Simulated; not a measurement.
**Charge state −1 of Lu_Si in Si3N4 (P6_3/m)**

Wanted: the geometry of Lu_Si at charge −1 in Si3N4 (P6_3/m), and the states that it brings. We take a cell of 126 host atoms with 1 Si taken out and 1 Lu put in.

Program: an electronic-structure code. Level of theory: plane-wave PAW DFT, PBEsol; relaxation and single points of a defect supercell at fixed charge in a uniform background. Results are calculated unless marked as measured.

**1. The starting structure**

The cell holds 126 atoms: 53 Si, 72 N and 1 Lu. Its edges and angles: a = 13.206 Å, b = 13.206 Å, c = 8.731 Å, α = 90.0°, β = 90.0°, γ = 120.0°. It derives from Si3N4 (space group P6_3/m). Nearest the centre at fractional (0.353, 0.473, 0.583): Lu44 at 0.00 Å, N62 at 1.73 Å, N113 at 1.74 Å, N71 at 1.74 Å, N67 at 1.74 Å, Si86 at 2.91 Å, Si2 at 2.91 Å, Si56 at 3.00 Å. The cell carries charge −1.

Screening for the image-charge correction: ε∞ = (4.29, 4.29, 4.37), ε0 = (8.29, 8.29, 8.25), from a response run on this crystal (DFPT, PBEsol) at that run's own cell.

The cell's shortest repeat is 8.7 Å.

**2. Relaxation, PBEsol**

Each atom starts 0.05 Å or so off its site in a random direction: a symmetric start keeps its symmetry, and would miss off-centre moves and Jahn–Teller distortions. Forces are taken at one point at (¼, ¼, ¼). The cell holds 1 electron more than the neutral one, with a uniform background that keeps it neutral on the whole.

Input file qm1.relax/input.yaml:

```yaml
crystal:
  lattice:
    - [11.43668588, 6.60297367, 0.0]
    - [-11.43668588, 6.60297367, 0.0]
    - [0.0, 0.0, 2.91025578]
  atoms:
    - { symbol: Si, position: [0.01950046, 0.80655545, 0.75] }
    - { symbol: Si, position: [0.3528338, 0.47322211, 0.75] }
    - { symbol: Si, position: [0.68616713, 0.13988878, 0.75] }
    - { symbol: Si, position: [0.21294502, 0.01950046, 0.25] }
    - { symbol: Si, position: [0.54627835, 0.68616713, 0.25] }
    - { symbol: Si, position: [0.87961168, 0.3528338, 0.25] }
    - { symbol: Si, position: [0.13988878, 0.45372165, 0.25] }
    - { symbol: Si, position: [0.47322211, 0.12038832, 0.25] }
    - { symbol: Si, position: [0.80655545, 0.78705498, 0.25] }
    - { symbol: Si, position: [0.19344455, 0.21294502, 0.75] }
    - { symbol: Si, position: [0.52677789, 0.87961168, 0.75] }
    - { symbol: Si, position: [0.86011122, 0.54627835, 0.75] }
    - { symbol: Si, position: [0.12038832, 0.6471662, 0.75] }
    - { symbol: Si, position: [0.45372165, 0.31383287, 0.75] }
    - { symbol: Si, position: [0.78705498, 0.98049954, 0.75] }
    - { symbol: Si, position: [0.31383287, 0.86011122, 0.25] }
    - { symbol: Si, position: [0.6471662, 0.52677789, 0.25] }
    - { symbol: Si, position: [0.98049954, 0.19344455, 0.25] }
    - { symbol: "N", position: [0.0, 0.66666667, 0.75] }
    - { symbol: "N", position: [0.33333333, 0.33333333, 0.75] }
    - { symbol: "N", position: [0.66666667, 0.0, 0.75] }
    - { symbol: "N", position: [0.0, 0.33333333, 0.25] }
    - { symbol: "N", position: [0.33333333, 0.0, 0.25] }
    - { symbol: "N", position: [0.66666667, 0.66666667, 0.25] }
    - { symbol: "N", position: [0.21345843, 0.45653274, 0.75] }
    - { symbol: "N", position: [0.54679176, 0.12319941, 0.75] }
    - { symbol: "N", position: [0.8801251, 0.78986608, 0.75] }
    - { symbol: "N", position: [0.09025902, 0.8801251, 0.25] }
    - { symbol: "N", position: [0.42359235, 0.54679176, 0.25] }
    - { symbol: "N", position: [0.75692569, 0.21345843, 0.25] }
    - { symbol: "N", position: [0.12319941, 0.57640765, 0.25] }
    - { symbol: "N", position: [0.45653274, 0.24307431, 0.25] }
    - { symbol: "N", position: [0.78986608, 0.90974098, 0.25] }
    - { symbol: "N", position: [0.21013392, 0.09025902, 0.75] }
    - { symbol: "N", position: [0.54346726, 0.75692569, 0.75] }
    - { symbol: "N", position: [0.87680059, 0.42359235, 0.75] }
    - { symbol: "N", position: [0.1198749, 0.21013392, 0.25] }
    - { symbol: "N", position: [0.45320824, 0.87680059, 0.25] }
    - { symbol: "N", position: [0.78654157, 0.54346726, 0.25] }
    - { symbol: "N", position: [0.24307431, 0.78654157, 0.75] }
    - { symbol: "N", position: [0.57640765, 0.45320824, 0.75] }
    - { symbol: "N", position: [0.90974098, 0.1198749, 0.75] }
  supercell: [1, 1, 3]
  defects: [{ substitution: { at: 43, symbol: Lu } }]
total_charge: -1
basis:
  ecutwfc: 420
  xc_grid: 2
hamiltonian:
  xc: pbesol
  pseudopotentials: { kind: paw, paw: { folder: soft_1 }, xc_functional: pbe }
kpoints:
  mp_grid: { grid: [1, 1, 1], shift: [0.25, 0.25, 0.25] }
scf:
  occupations: { method: fixed }
  max_iter: 60
output:
  forces: true
  charged_corrections: { epsilon: [4.29, 4.29, 4.37], static_epsilon: [8.29, 8.29, 8.25] }
relax:
  f_tol: 0.02
  max_steps: 80
  random_displacement: { amplitude: 0.05, seed: 6700 }
checkpoint:
  write: "../qm1.relax.run"
  compress: false
  write_wavefunctions: true
  write_every: 100000
```

Command:

```console
> dft run input.yaml --threads 4 --pin off --max-ram 15073MiB --backend cpu --events-out ev --progress --plain --runs-dir out
```

Numbers of over 12 decimals in the logs are rounded to 6 here.

The log of the run:

```text
[... repeated set-up lines and file paths are left out, and long positions are rounded to six places ...]
Engine: dft, x86_64-unknown-linux-gnu
Pseudopotentials: kind: paw
Pseudopotential: Si, paw, valence charge 4, recommended cutoff 420 eV (normal), soft_1/Si.paw
Pseudopotential: N, paw, valence charge 5, recommended cutoff 420 eV (normal), soft_1/N.paw
Pseudopotential: Lu, paw, valence charge 25, recommended cutoff 420 eV (normal), soft_1/Lu.paw
Functional definition: PBEsol
  exchange = pbesol_x
  correlation = pbesol_c
Crystal: 126 atoms, lattice volume = 1318.628 Å³
Basis set: ecut = 420 eV, 25805 PW (Γ), exchange–correlation on 180×180×120 points (8 copies of the dense FFT grid, shifted against one another)
Bands: 425, of which v1, the nominal top of the filled ones, is band 299 counted from 1 (298 counted from 0)
Symmetry: 1 space group operations
k-points: 1
Non-local potential: Si, projectors of the file, l = 0: 2, l = 1: 2, l = 2: 1
Non-local potential: N, projectors of the file, l = 0: 2, l = 1: 2, l = 2: 1
Non-local potential: Lu, projectors of the file, l = 0: 3, l = 1: 2, l = 2: 2, l = 3: 3
PAW form: soft (Blöchl's): semilocal exchange-correlation on the pseudo side does not see the compensation charge
PAW frozen core: Si, regenerated for the run's functional, and the local potential with it (the file was generated under x = pbe(κ = 0.804, μ = 0.219515), c = pbe(β = 0.066725))
PAW frozen core: N, regenerated for the run's functional, and the local potential with it (the file was generated under x = pbe(κ = 0.804, μ = 0.219515), c = pbe(β = 0.066725))
PAW frozen core: Lu, regenerated for the run's functional, and the local potential with it (the file was generated under x = pbe(κ = 0.804, μ = 0.219515), c = pbe(β = 0.066725))
PAW one-centre angular grid: Si, 110 points (default); XC on 64 Gauss nodes
PAW one-centre angular grid: N, 110 points (default); XC on 64 Gauss nodes
PAW one-centre angular grid: Lu, 590 points (default); XC on 64 Gauss nodes
Initial density: superposition of atomic densities (chi_scale 0.1, normalization cell, long waves kept (reshape's long-wave potential 0.69 eV rms))
Initial wavefunctions: pseudopotential atomic-orbital guess
Functional: x = pbesol(κ = 0.804, μ = 0.123457), c = pbesol(β = 0.046)
SCF iter   1: F=—  HF=-75051.552871 eV  |F-HF|=—  |Δ(HF+E_count)|=         —  Δρ=1.50e-1  dr2=3.78e2  ethr=3.10e-3  ⟨swp⟩=5.0  Hψ=1683  notcnv=0  defer=124
preconditioner: auto → Resta (q_TF=auto, 2.391 Å⁻¹)  ε∞=3.6  [insulator: Δε(μ)=0.537 eV  Ē_g=15.344 eV  n_scr=294 (ndim 8)  ℏωp=24.8 eV  f_vac=0.011  ε∞_Penn≈3.6]
SCF iter   2: F=—  HF=-74940.071547 eV  |F-HF|=—  |Δ(HF+E_count)|=    1.11e2  Δρ=4.95e-2  dr2=2.95e1  ethr=3.10e-3  ⟨swp⟩=5.0  Hψ=969  notcnv=0  defer=123
SCF iter   3: F=—  HF=-74934.083084 eV  |F-HF|=—  |Δ(HF+E_count)|=    5.99e0  Δρ=2.74e-2  dr2=7.60e0  ethr=3.10e-3  ⟨swp⟩=5.0  Hψ=1248  notcnv=0  defer=123
SCF iter   4: F=—  HF=-74931.651497 eV  |F-HF|=—  |Δ(HF+E_count)|=    2.43e0  Δρ=1.97e-2  dr2=3.44e0  ethr=1.27e-3  ⟨swp⟩=3.0  Hψ=632  notcnv=0  defer=122
SCF iter   5: F=—  HF=-74930.854015 eV  |F-HF|=—  |Δ(HF+E_count)|=   7.97e-1  Δρ=6.97e-3  dr2=5.21e-1  ethr=5.75e-4  ⟨swp⟩=3.0  Hψ=747  notcnv=0  defer=122
SCF iter   6: F=—  HF=-74930.829658 eV  |F-HF|=—  |Δ(HF+E_count)|=   2.44e-2  Δρ=2.95e-3  dr2=9.44e-2  ethr=8.71e-5  ⟨swp⟩=2.0  Hψ=734  notcnv=0  defer=124
SCF iter   7: F=—  HF=-74930.834362 eV  |F-HF|=—  |Δ(HF+E_count)|=   4.70e-3  Δρ=8.89e-4  dr2=1.30e-2  ethr=1.58e-5  ⟨swp⟩=2.0  Hψ=661  notcnv=0  defer=124
SCF iter   8: F=—  HF=-74930.842252 eV  |F-HF|=—  |Δ(HF+E_count)|=   7.89e-3  Δρ=5.33e-4  dr2=3.41e-3  ethr=2.17e-6  ⟨swp⟩=3.0  Hψ=616  notcnv=0  defer=124
SCF iter   9: F=—  HF=-74930.842074 eV  |F-HF|=—  |Δ(HF+E_count)|=   1.78e-4  Δρ=2.41e-4  dr2=7.80e-4  ethr=5.71e-7  ⟨swp⟩=2.0  Hψ=731  notcnv=0  defer=124
SCF iter  10: F=—  HF=-74930.842075 eV  |F-HF|=—  |Δ(HF+E_count)|=   9.25e-7  Δρ=5.93e-5  dr2=5.08e-5  ethr=1.30e-7  ⟨swp⟩=3.0  Hψ=612  notcnv=0  defer=124
SCF iter  11: F=—  HF=-74930.842083 eV  |F-HF|=—  |Δ(HF+E_count)|=   7.18e-6  Δρ=3.86e-5  dr2=1.64e-5  ethr=1.67e-9  ⟨swp⟩=6.0  Hψ=1442  notcnv=0
SCF iter  12: F=-74930.842083 eV  HF=-74930.842087 eV  |F-HF|=4.22e-6  |Δ(HF+E_count)|=   4.60e-6  Δρ=2.13e-5  dr2=5.04e-6  ethr=1.67e-9  ⟨swp⟩=4.0  Hψ=1254  notcnv=0
SCF 1 converged in 12 iterations: F = -74930.842083 eV  dr2 = 5.04e-6
  greatest PAW one-centre occupation: 0.999 electrons in one spin orbital (limit 2), on the Lu atom at site 43 (counted from 0), in its partial waves of l = 0
relax step   1: F+E_penalty+E_count = -74930.84208290 eV  Δ(F+E_penalty+E_count) = +0.000e0 eV  max|allowed force component| = 1.486e1 eV/Å  Δτ_max = 0.0000 Å  (12 SCF iters, dr2 threshold 1.00e-5 eV, accepted)
[... the SCF cycles and remarks between the steps are left out from here to the last step ...]
relax step   2: F+E_penalty+E_count = -74940.21521328 eV  Δ(F+E_penalty+E_count) = -9.373e0 eV  max|allowed force component| = 5.633e0 eV/Å  Δτ_max = 0.1965 Å  (7 SCF iters, dr2 threshold 1.00e-4 eV, accepted)
relax step   3: F+E_penalty+E_count = -74943.40317770 eV  Δ(F+E_penalty+E_count) = -3.188e0 eV  max|allowed force component| = 1.271e0 eV/Å  Δτ_max = 0.2000 Å  (7 SCF iters, dr2 threshold 1.00e-4 eV, accepted)
relax step   4: F+E_penalty+E_count = -74943.53990812 eV  Δ(F+E_penalty+E_count) = -1.367e-1 eV  max|allowed force component| = 5.538e-1 eV/Å  Δτ_max = 0.1290 Å  (7 SCF iters, dr2 threshold 1.00e-4 eV, accepted)
relax step   5: F+E_penalty+E_count = -74943.61291848 eV  Δ(F+E_penalty+E_count) = -7.301e-2 eV  max|allowed force component| = 5.267e-2 eV/Å  Δτ_max = 0.0730 Å  (7 SCF iters, dr2 threshold 1.92e-5 eV, accepted)
SCF iter   1: F=—  HF=-74943.619501 eV  |F-HF|=—  |Δ(HF+E_count)|=         —  Δρ=9.92e-4  dr2=1.07e-2  ethr=2.31e-5  ⟨swp⟩=5.0  Hψ=817  notcnv=0  defer=124
SCF iter   2: F=—  HF=-74943.616465 eV  |F-HF|=—  |Δ(HF+E_count)|=   3.04e-3  Δρ=3.97e-4  dr2=1.50e-3  ethr=1.79e-6  ⟨swp⟩=2.0  Hψ=734  notcnv=0  defer=124
SCF iter   3: F=—  HF=-74943.616081 eV  |F-HF|=—  |Δ(HF+E_count)|=   3.83e-4  Δρ=1.68e-4  dr2=2.03e-4  ethr=2.51e-7  ⟨swp⟩=2.0  Hψ=605  notcnv=0  defer=124
SCF iter   4: F=—  HF=-74943.616084 eV  |F-HF|=—  |Δ(HF+E_count)|=   2.69e-6  Δρ=7.98e-5  dr2=7.04e-5  ethr=3.39e-8  ⟨swp⟩=2.0  Hψ=603  notcnv=0  defer=121
SCF iter   5: F=—  HF=-74943.615314 eV  |F-HF|=—  |Δ(HF+E_count)|=   7.70e-4  Δρ=2.32e-5  dr2=5.36e-6  ethr=1.18e-8  ⟨swp⟩=2.0  Hψ=603  notcnv=0  defer=121
SCF iter   6: F=—  HF=-74943.615309 eV  |F-HF|=—  |Δ(HF+E_count)|=   5.37e-6  Δρ=8.10e-6  dr2=8.33e-7  ethr=8.96e-10  ⟨swp⟩=2.0  Hψ=603  notcnv=0  defer=121
SCF iter   7: F=—  HF=-74943.615309 eV  |F-HF|=—  |Δ(HF+E_count)|=   4.41e-7  Δρ=3.47e-6  dr2=1.24e-7  ethr=1.39e-10  ⟨swp⟩=2.0  Hψ=603  notcnv=0  defer=121
SCF iter   8: F=-74943.615309 eV  HF=-74943.615309 eV  |F-HF|=3.59e-9  |Δ(HF+E_count)|=   7.31e-8  Δρ=1.03e-6  dr2=1.55e-8  ethr=1.67e-11  ⟨swp⟩=4.0  Hψ=1323  notcnv=0
SCF 6 converged in 8 iterations: F = -74943.615309 eV  dr2 = 1.55e-8
relax step   6: F+E_penalty+E_count = -74943.61530938 eV  Δ(F+E_penalty+E_count) = -2.391e-3 eV  max|allowed force component| = 1.802e-2 eV/Å  Δτ_max = 0.0132 Å  (8 SCF iters, accepted)
NSCF: frozen V_eff on 1 k-points
the band table was solved once a step of the walk had ended and its energy, with any forces and stress, was formed, with the checks that follow a solve (2183 applications of the Hamiltonian). They found nothing against the state; [...]
SCF converged after 8 iterations
Free energy (F): -74943.615309 eV
Harris-Foulkes:  -74943.615309 eV  (|F-HF|=3.59e-9)
Internal energy: -74943.615309 eV  (E = F + TS)
E sigma→0 (E₀):  -74943.615309 eV
Fermi energy:    8.263641 eV
--- Per-component energies (eV) ---
  E_band       = 523.116158
  E_kinetic    = 12378.117086
  E_local      = -27890.131751  (includes V_loc(G=0)·N_el)
  E_nonlocal   = 4344.258292
  E_hartree    = 10691.286165
  E_xc         = -7545.856540
  E_vxc        = -8363.661632  (∫ρ·V_xc dr)
  E_paw        = -42602.741064  (= ΣΔE_a)
  E_vpaw       = -1328.104355  (= ΣTr[D̂ρ^β])
  E_aug_tail   = 0.064821  (compensation charges beyond the density's cutoff)
  E_ewald      = -24323.500035
  E_core_change = 4.887716  (= ΣΔE_core)
  E_smearing   = -0.000000  (= −TS)
  E_closure    = -0.000000  (closes the sum)
  E_deformation_potential = -16.534833  (in the stress; not in F)
  Σ components = -74943.615309   (vs F -74943.615309, Δ=0.00e0)
--- Forces (eV/Å), atoms counted from 1 ---
  atom   1  Si     0.00168459     0.00024502    -0.00043923
  atom   2  Si     0.00540709     0.00143020    -0.00024703
  [... 41 atoms left out ...]
  atom  44  Lu     0.00424293     0.00535388    -0.00087970
  [... 2 atoms left out ...]
  atom  47  Si     0.00898969    -0.00777597     0.00554359
  [... 4 atoms left out ...]
  atom  52  Si     0.00571234     0.01292877    -0.00021643
  [... 3 atoms left out ...]
  atom  56  Si     0.01030770     0.00016177     0.00021147
  [... 5 atoms left out ...]
  atom  62  N      0.00786615    -0.01032750     0.00170038
  [... 4 atoms left out ...]
  atom  67  N     -0.00387016    -0.00916133     0.00047400
  [... 3 atoms left out ...]
  atom  71  N     -0.01299258    -0.01052388     0.01014916
  [... 14 atoms left out ...]
  atom  86  Si     0.00471131     0.00692029     0.00166020
  [... 26 atoms left out ...]
  atom 113  N     -0.00992837    -0.01269407    -0.01163123
  [... 13 atoms left out ...]
  max |Σ_I F_I| component: 1.15e-4 eV/Å
--- Charged-cell corrections in eV (Makov–Payne, q = -1.000 e, ε = [8.290, 8.290, 8.250]) ---
  F (periodic)     = -74943.615309  (uncorrected; the corrections below are reported, never added to it)
  E_corr1          = +0.218289  (monopole, q²α_M/2ε̄L, of the cell on which ε is isotropic)
  F Makov-Payne    = -74943.397020  (F + E_corr1; no measured alignment; for a localised charge, not one spread in a band: unchecked)
  no potential alignment in this run, which stands beside a crystal: run the host's input off dft write-host-input, and read the two finished runs by dft place-levels (neither reads a slab, a wire or a sheet, whose cell leaves a vacuum)
--- Band table (eV) ---
  k-point 0: bands = ["-44.6911", "-15.9220", "-15.8257", "-15.7370", [... 417 left out ...] "17.3125", "17.3395", "17.3880", "17.4023"]
--- Relaxed structure (6 steps of the walk, 6 accepted, 0 SCFs on fresh bases) ---
  F+E_penalty+E_count = -74943.61530938 eV   max|allowed force component| = 1.802e-2 eV/Å
  atoms:
    - { symbol: Si, position: [0.018918, 0.805071, 0.248592] }
    - { symbol: Si, position: [0.353737, 0.477285, 0.246077] }
    [... 41 atoms left out ...]
    - { symbol: Lu, position: [0.362690, 0.473378, 0.583656] }
    [... 2 atoms left out ...]
    - { symbol: Si, position: [0.554455, 0.694096, 0.410436] }
    [... 4 atoms left out ...]
    - { symbol: Si, position: [0.187076, 0.200497, 0.583644] }
    [... 3 atoms left out ...]
    - { symbol: Si, position: [0.454421, 0.306549, 0.583636] }
    [... 5 atoms left out ...]
    - { symbol: N, position: [0.327047, 0.302901, 0.583644] }
    [... 4 atoms left out ...]
    - { symbol: N, position: [0.197528, 0.454782, 0.583674] }
    [... 3 atoms left out ...]
    - { symbol: N, position: [0.440815, 0.560071, 0.386073] }
    [... 14 atoms left out ...]
    - { symbol: Si, position: [0.353711, 0.477280, 0.921245] }
    [... 26 atoms left out ...]
    - { symbol: N, position: [0.440732, 0.560125, 0.781254] }
    [... 13 atoms left out ...]
```

Wall time 2.5 min (4 threads of Intel Xeon Platinum 8259CL at 2.50GHz (Skylake/Cascade Lake), shared host); peak memory 3.2 GiB; 9.4 min of CPU time.

Relaxation path:

| step | energy less that of the first step (eV) | largest force component (eV/Å) |
| --- | --- | --- |
| 1 | 0.0000 | 14.8629 |
| 2 | -9.3731 | 5.6332 |
| 3 | -12.5611 | 1.2708 |
| 4 | -12.6978 | 0.5538 |
| 5 | -12.7708 | 0.0527 |
| 6 | -12.7732 | 0.0180 |

The atoms that moved most (Å, from the sites as typed, ahead of the random displacement, the mean shift of all atoms taken out):

| atom | dx | dy | dz | length |
| --- | --- | --- | --- | --- |
| N62 | 0.278 | -0.241 | 0.000 | 0.368 |
| N71 | 0.047 | 0.203 | -0.270 | 0.341 |
| N113 | 0.045 | 0.202 | 0.270 | 0.341 |
| N76 | 0.022 | -0.210 | 0.000 | 0.211 |
| N67 | -0.160 | -0.115 | 0.000 | 0.197 |
| N35 | 0.000 | 0.151 | -0.034 | 0.154 |
| N119 | 0.000 | 0.150 | 0.034 | 0.154 |
| Si52 | 0.071 | -0.123 | 0.000 | 0.142 |

The largest force component ends at 0.0180 eV/Å, within the tolerance of 0.02 eV/Å. The energy fell by 12.77 eV, counted from the randomly displaced start.

Neighbours of Lu44 at the end:

| atom | distance (Å) |
| --- | --- |
| N71 | 2.042 |
| N113 | 2.042 |
| N62 | 2.057 |
| N67 | 2.069 |
| N83 | 2.865 |
| Si2 | 2.951 |
| Si86 | 2.951 |
| Si56 | 2.998 |

[end of part 1 of 2]

[Logs are printed without paths, hosts, clocks, repeated set-up lines and the standing remarks that a program may print on its own settings, such as how far it seeks lower states.]

[Hosts, paths, dates, database ids (printed as entryN), source tags and the programs' standing remarks are cut or masked in the printed files.]

[A defect's name tells the site on which it was built; relaxed atoms can leave that site.]

[For some hosts the program warned that the k-mesh of the response run may be too coarse for force constants and the static dielectric constant; such warnings are not shown here.]
